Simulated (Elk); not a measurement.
## How NiS absorbs and reflects light

Aim: the dielectric function of NiS, and the optical constants that follow from it.

Program: Elk 11.2.3 (patched build). Level of theory: DFT, LDA, all-electron APW+lo, Dirac cores, scalar-relativistic bands, independent-particle optical response without local fields. Results are calculated unless marked as measured.

## (1) The starting structure

Symmetry: P6_3mc, No. 186, hexagonal system. Conventional cell: a = 3.446 Å, b = 3.446 Å, c = 5.405 Å, α = 90.00°, β = 90.00°, γ = 120.00°. Nearest to Ni lie 6 S at 2.33 to 2.48 Å. S has 6 Ni at 2.33 to 2.48 Å nearest. Farther neighbours and most contacts between anions are not listed.

## (2) Ground state

The self-consistent density comes first; it also tells whether there is a gap, which decides the occupations and the need for a Drude term.

This step: DFT, LDA, all-electron APW+lo, Dirac cores, scalar-relativistic bands, ground state (Elk 11.2.3 (patched build)).

elk.in reads:

```
tasks
  0
  120

xctype
  3

nempty
  8

lorbcnd
  .true.

rgkmax
  7.0

spinpol
  .true.

reducebf
  0.5

swidth
  0.0018375

maxscl
  100

epsengy
  1e-05

sppath
  './'

avec
  6.511240335033 0.000000000000 0.000000000000
  -3.255620167516 5.638899540284 0.000000000000
  0.000000000000 0.000000000000 10.213969703602

atoms
  2
  'Ni.in'
  2
  0.000000000000 0.000000000000 0.500000000000   0.000 0.000 1.000
  0.000000000000 0.000000000000 0.000000000000   0.000 0.000 1.000
  'S.in'
  2
  0.666666666667 0.333333333333 0.775000000000   0.000 0.000 0.000
  0.333333333333 0.666666666667 0.275000000000   0.000 0.000 0.000

ngridk
  7 7 4
```

Run with:

```
OMP_NUM_THREADS=2 elk
```

Numbers of over 12 decimals in the logs are rounded to 6 here.

The log of the run:

```text
┌─────────────────────────┐
│ Elk code version 11.2.3 │
└─────────────────────────┘

All units are atomic (Hartree, Bohr, etc.)

┌─────────────────────────────────────────────────┐
│ Ground-state run starting from atomic densities │
└─────────────────────────────────────────────────┘

Lattice vectors :
   6.511240335       0.000000000       0.000000000
  -3.255620168       5.638899540       0.000000000
   0.000000000       0.000000000       10.21396970

Reciprocal lattice vectors :
  0.9649751789      0.5571286793      -0.000000000
   0.000000000       1.114257359       0.000000000
   0.000000000      -0.000000000      0.6151560548

Unit cell volume      :    375.0184622
Brillouin zone volume :   0.6614346717

Muffin-tin inner radius fraction :   0.1000000000E-01

Nuclei treated as point charges

Species : 1 (Ni)
 parameters loaded from : Ni.in
 name : nickel
 nuclear charge    :   -28.00000000
 electronic charge :    28.00000000
 atomic mass :    106991.5231
 muffin-tin radius :    2.272737669
 number of radial points in muffin-tin :    497
 inner part over the whole radius :   0.9792011309E-02
 number on inner part of muffin-tin    :    350
 approximate nuclear radius :   0.7325707712E-04
 number of mesh points to nuclear radius :    168
 atomic positions (lattice), magnetic fields (Cartesian) :
  1 :   0.00000000  0.00000000  0.00000000    0.00000000  0.00000000  1.00000000
  2 :   0.00000000  0.00000000  0.50000000    0.00000000  0.00000000  1.00000000

Species : 2 (S)
 parameters loaded from : S.in
 name : sulphur
 nuclear charge    :   -16.00000000
 electronic charge :    16.00000000
 atomic mass :    58450.91931
 muffin-tin radius :    2.083342863
 number of radial points in muffin-tin :    397
 inner part over the whole radius :   0.9862858548E-02
 number on inner part of muffin-tin    :    277
 approximate nuclear radius :   0.6195814986E-04
 number of mesh points to nuclear radius :    126
 atomic positions (lattice), magnetic fields (Cartesian) :
  1 :   0.66666667  0.33333333  0.27500000    0.00000000  0.00000000  0.00000000
  2 :   0.33333333  0.66666667  0.77500000    0.00000000  0.00000000  0.00000000

Total number of atoms per unit cell :    4
Total muffin-tin volume :    174.1014043
 ratio of muffin-tin to unit cell volume :   0.4642475555

Spin treatment :
 spin-polarised
 global magnetic field (Cartesian) :    0.000000000       0.000000000       0.000000000
 collinear magnetisation in z-direction

Number of Bravais lattice symmetries :   24
Number of crystal symmetries         :   12
Crystal has no inversion symmetry
Complex Hermitian eigensolver will be used

k-point grid :      7     7     4
k-point offset :    0.000000000       0.000000000       0.000000000
k-point set is reduced with full crystal symmetry group
Total number of k-points :       32

Muffin-tin radius times maximum |G+k| :    7.000000000
 using average radius
Maximum |G+k| for APW functions       :    3.213898342
Maximum (1/2)|G+k|²                   :    5.164571276
Maximum |G| for potential and density :    12.00000000
Constant for pseudocharge density :    7
 order of it for each species :   14  14
 order of it for pair densities of each species (exact exchange by exxq0 0: 14) :   11   8
Radial integration step length :    1

G-vector grid sizes :     25    25    40
Number of G-vectors :    10959

Maximum angular momentum used for
 APW functions            :    8
 outer part of muffin-tin :    6
 inner part of muffin-tin :    2

Total nuclear charge    :   -88.00000000
Total core charge       :    44.00000000
Total valence charge    :    44.00000000
Total excess charge     :    0.000000000
Total electronic charge :    88.00000000

Effective Wigner radius, rₛ :    1.005758679

Number of empty states         :     32
Total number of valence states :    110
Total number of core states    :     44

Conduction state local-orbitals added automatically
Third-order local-orbitals added for an l without core states : F
Total number of local-orbitals :    240

Exchange-correlation functional :      3     0     0
 Perdew-Wang/Ceperley-Alder, Phys. Rev. B 45, 13244 (1992)
 gradient requirement :    0
 local density approximation (LDA)

Smearing type :    3
 Fermi-Dirac
Smearing width :   0.1837500000E-02
Effective electronic temperature (K) :    580.2366081

Mixing type :    3
 Broyden mixing, J. Phys. A: Math. Gen. 17, L317 (1984)

Kohn-Sham potential initialised from atomic data

┌──────────────────────────────┐
│ Self-consistent loop started │
└──────────────────────────────┘

┌─────────────────┐
│ Loop number : 1 │
└─────────────────┘

Energies :
 Fermi                       :     0.134216
 sum of occupied eigenvalues :     -2199.9068498635
 electron kinetic            :      3887.0707083376
 core electron kinetic       :      3536.6779951779
 Coulomb                     :     -7548.8531623159
 Coulomb potential           :     -5837.2712213632
 nuclear-nuclear             :     -624.88186899041
 electron-nuclear            :     -8028.6618265630
 Hartree                     :      1104.6905332375
 Madelung                    :     -4630.2175516343
 xc potential                :     -249.57644568287
 xc effective B-field        :    -0.46648911502409E-01
 external B-field            :      0.000000
 exchange                    :     -164.24444334541
 correlation                 :     -7.420546
 electron entropic           :    -0.10440916919262E-02
 total energy                :     -3833.4484878749
 (external B-field energy excluded from total)

Density of states at Fermi energy :    91.70502431
 (states/Hartree/unit cell)

Estimated indirect band gap :   0.8059698670E-03
 from k-point 1 to k-point 5
Estimated direct band gap   :   0.1958696581E-02
 at k-point 5

Charges :
 core                        :    44.00000000
 valence                     :    44.00000000
 interstitial                :    5.540981241
 muffin-tins (core leakage)
  species : 1 (Ni)
   atom 1                    :    27.23010897     (  0.5579744394E-03)
   atom 2                    :    27.23010897     (  0.5579744394E-03)
  species : 2 (S)
   atom 1                    :    13.99940040     (  0.1511449190E-03)
   atom 2                    :    13.99940040     (  0.1511449190E-03)
 total in muffin-tins        :    82.45901876
 total calculated charge     :    87.99706570
 total charge                :    88.00000000
 error                       :   0.2934300617E-02

Moments :
 interstitial                :  -0.2384696832E-01
 muffin-tins
  species : 1 (Ni)
   atom 1                    :   -1.004420529
   atom 2                    :   -1.004420529
  species : 2 (S)
   atom 1                    :  -0.1305160043
   atom 2                    :  -0.1305160043
 total in muffin-tins        :   -2.269873067
 total moment                :   -2.293720035

┌─────────────────┐
│ Loop number : 2 │
└─────────────────┘

Energies :
 Fermi                       :     0.136188
 sum of occupied eigenvalues :     -2199.7022423361
 electron kinetic            :      3886.8576559360
 core electron kinetic       :      3536.8008612073
 Coulomb                     :     -7548.4491105051
 Coulomb potential           :     -5837.7315079646
 nuclear-nuclear             :     -624.88186899041
 electron-nuclear            :     -8027.3933173384
 Hartree                     :      1103.8260758237
 Madelung                    :     -4629.5833565229
 xc potential                :     -248.69812737263
 xc effective B-field        :    -0.47987928900067E-01
 external B-field            :      0.000000
 exchange                    :     -164.20292409390
 correlation                 :     -7.419257
 electron entropic           :    -0.10524187893098E-02
 total energy                :     -3833.2146879614
 (external B-field energy excluded from total)

Density of states at Fermi energy :    93.18231465
 (states/Hartree/unit cell)

Estimated indirect band gap :   0.1228196069E-02
 from k-point 32 to k-point 5
Estimated direct band gap   :   0.2861948947E-02
 at k-point 32

Charges :
 core                        :    44.00000000
 valence                     :    44.00000000
 interstitial                :    5.554018722
 muffin-tins (core leakage)
  species : 1 (Ni)
   atom 1                    :    27.21014515     (  0.5591638668E-03)
   atom 2                    :    27.21014515     (  0.5591638668E-03)
  species : 2 (S)
   atom 1                    :    14.01284549     (  0.1510462334E-03)
   atom 2                    :    14.01284549     (  0.1510462334E-03)
 total in muffin-tins        :    82.44598128
 total calculated charge     :    87.99706325
 total charge                :    88.00000000
 error                       :   0.2936746299E-02

Moments :
 interstitial                :  -0.2517457665E-01
 muffin-tins
  species : 1 (Ni)
   atom 1                    :   -1.019910862
   atom 2                    :   -1.019910862
  species : 2 (S)
   atom 1                    :  -0.1330266947
   atom 2                    :  -0.1330266947
 total in muffin-tins        :   -2.305875114
 total moment                :   -2.331049691

RMS change in Kohn-Sham potential (target) :   0.3871663391     (  0.1000000000E-05)
Absolute change in total energy (target)   :   0.2337999134     (  0.1000000000E-04)

[... 38 loops left out ...]

┌──────────────────┐
│ Loop number : 41 │
└──────────────────┘

Energies :
 Fermi                       :     0.267170
 sum of occupied eigenvalues :     -2187.5312123047
 electron kinetic            :      3882.2379276747
 core electron kinetic       :      3537.3483641266
 Coulomb                     :     -7543.9934318816
 Coulomb potential           :     -5843.3700157383
 nuclear-nuclear             :     -624.88186899041
 electron-nuclear            :     -8012.8942159230
 Hartree                     :      1093.7826530318
 Madelung                    :     -4622.3084240124
 xc potential                :     -226.39912424093
 xc effective B-field        :    -0.55957777919946E-10
 external B-field            :      0.000000
 exchange                    :     -163.67783692957
 correlation                 :     -7.408088
 electron entropic           :    -0.89889033856502E-03
 total energy                :     -3832.8423275711
 (external B-field energy excluded from total)

Density of states at Fermi energy :    80.37943561
 (states/Hartree/unit cell)

Estimated indirect band gap :   0.1591209088E-02
 from k-point 2 to k-point 18
Estimated direct band gap   :   0.1390629604E-01
 at k-point 30

Charges :
 core                        :    44.00000000
 valence                     :    44.00000000
 interstitial                :    5.730115080
 muffin-tins (core leakage)
  species : 1 (Ni)
   atom 1                    :    27.00575873     (  0.5765054063E-03)
   atom 2                    :    27.00575873     (  0.5765054063E-03)
  species : 2 (S)
   atom 1                    :    14.12918373     (  0.1460160369E-03)
   atom 2                    :    14.12918373     (  0.1460160369E-03)
 total in muffin-tins        :    82.26988492
 total calculated charge     :    87.99708946
 total charge                :    88.00000000
 error                       :   0.2910538109E-02

Moments :
 interstitial                :  -0.4343991357E-07
 muffin-tins
  species : 1 (Ni)
   atom 1                    :  -0.3460736881E-04
   atom 2                    :  -0.3460736881E-04
  species : 2 (S)
   atom 1                    :  -0.5258691787E-06
   atom 2                    :  -0.5258691787E-06
 total in muffin-tins        :  -0.7026647597E-04
 total moment                :  -0.7030991588E-04

RMS change in Kohn-Sham potential (target) :   0.2556049108E-06 (  0.1000000000E-05)
Absolute change in total energy (target)   :   0.5589390639E-07 (  0.1000000000E-04)

Convergence targets achieved

┌──────────────────┐
│ Loop number : 42 │
└──────────────────┘

Energies :
 Fermi                       :     0.267170
 sum of occupied eigenvalues :     -2187.5312122039
 electron kinetic            :      3882.2379274718
 core electron kinetic       :      3537.3483641978
 Coulomb                     :     -7543.9934315445
 Coulomb potential           :     -5843.3700160437
 nuclear-nuclear             :     -624.88186899041
 electron-nuclear            :     -8012.8942149433
 Hartree                     :      1093.7826523892
 Madelung                    :     -4622.3084235226
 xc potential                :     -226.39912363187
 xc effective B-field        :    -0.55491800157768E-10
 external B-field            :      0.000000
 exchange                    :     -163.67783689730
 correlation                 :     -7.408088
 electron entropic           :    -0.89889034908712E-03
 total energy                :     -3832.8423274037
 (external B-field energy excluded from total)

Density of states at Fermi energy :    80.37943671
 (states/Hartree/unit cell)

Estimated indirect band gap :   0.1591213557E-02
 from k-point 2 to k-point 18
Estimated direct band gap   :   0.1390630353E-01
 at k-point 30

Charges :
 core                        :    44.00000000
 valence                     :    44.00000000
 interstitial                :    5.730115090
 muffin-tins (core leakage)
  species : 1 (Ni)
   atom 1                    :    27.00575871     (  0.5765054084E-03)
   atom 2                    :    27.00575871     (  0.5765054084E-03)
  species : 2 (S)
   atom 1                    :    14.12918374     (  0.1460160385E-03)
   atom 2                    :    14.12918374     (  0.1460160385E-03)
 total in muffin-tins        :    82.26988491
 total calculated charge     :    87.99708946
 total charge                :    88.00000000
 error                       :   0.2910538116E-02

Moments :
 interstitial                :  -0.4487891417E-07
 muffin-tins
  species : 1 (Ni)
   atom 1                    :  -0.3446205791E-04
   atom 2                    :  -0.3446205791E-04
  species : 2 (S)
   atom 1                    :  -0.5347516893E-06
   atom 2                    :  -0.5347516893E-06
 total in muffin-tins        :  -0.6999361921E-04
 total moment                :  -0.7003849812E-04

┌──────────────────────────────┐
│ Self-consistent loop stopped │
└──────────────────────────────┘

Warning : core states of species 1 leak from the muffin-tin :   0.5765054084E-03

Warning : core states of species 2 leak from the muffin-tin :   0.1460160385E-03

Wrote STATE.OUT
```

It took 3.1 min on 2 threads of Intel Xeon Platinum 8488C (Sapphire Rapids), shared host; peak memory 0.16 GiB.

Read-outs, printed or worked out from the files:

| Quantity | Value |
| --- | --- |
| total energy | -3833 Ha |
| Fermi energy | 7.270 eV |
| DOS at the Fermi level | 2.954 states/eV/cell |
| total moment | -7.00e-5 μB |

There are states at the Fermi level within the smearing, so the occupations stay smeared and the carriers get a Drude term.

(Continued in part 2 of 2.)

[Machine, clock and banner lines and Python warnings are left out of the logs.]

[Logs are printed without paths, hosts, clocks, repeated set-up lines and the standing remarks that a program may print on its own settings, such as how far it seeks lower states.]

[Hosts, paths, dates, database ids (printed as entryN), source tags and the programs' standing remarks are cut or masked in the printed files.]
